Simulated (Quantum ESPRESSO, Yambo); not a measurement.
Planning a run of Yambo 5.3.0 on SiC (Moissanite). The input:

```
HF_and_locXC
gw0
dyson
ppa
em1d
rim_cut
RandQpts= 1000000
RandGvec= 1 RL
EXXRLvcs= 74 Ry
VXCRLvcs= 296 Ry
Chimod= "HARTREE"
% BndsRnXp
 1 | 207 |
%
NGsBlkXp= 9 Ry
% LongDrXp
 1 | 1 | 1 |
%
% GbndRnge
 1 | 207 |
%
DysSolver= "n"
ExtendOut
PPAPntXp= 27.21138 eV
% QPkrange
 1 | 7 | 19 | 29 |
%
GfnQPdb= "E < ./gw4_fix/ndb.QP"
```

```sh
OMP_NUM_THREADS=2 mpirun -n 8 yambo -F gw5.in -J gw5,gw1_W -C gw5 > gw5.log
```

The stored states that it reads are on a 6×6×1 mesh. The structure is hexagonal, space group P6_3mc (No. 186). Conventional cell: a = 3.081 Å, b = 3.081 Å, c = 15.125 Å, α = 90.00°, β = 90.00°, γ = 120.00°. Nearest to Si lie 4 C at 1.88 to 1.90 Å. Nearest to Si lie 4 C at 1.89 Å. Si has 4 C at 1.89 Å nearest. Nearest to C lie 4 Si at 1.88 to 1.89 Å. Nearest to C lie 4 Si at 1.89 Å. Nearest to C lie 4 Si at 1.89 to 1.90 Å. Farther neighbours are not listed.

How long will it take on 8 MPI ranks of Arm Neoverse V2, shared host, and how much memory?

It took 4.1 min; on shared hardware allow 2.1 min to 8.3 min. Peak host memory was 4.9 GiB.

The screening grows as filled bands × empty bands × pairs of k points, times the square of the screening basis for the matrix.

[Paths, hosts, dates, memory and timing lines, banners, echoed tables and standing remarks are left out of the program output.]

[Logs are printed without paths, hosts, clocks, repeated set-up lines and the standing remarks that a program may print on its own settings, such as how far it seeks lower states.]

[Runs of the session that timed out or met a known fault of the program may be left out.]

[Hosts, paths, dates, database ids (printed as entryN), source tags and the programs' standing remarks are cut or masked in the printed files.]

[This study's Quantum ESPRESSO runs used version 7.5.]
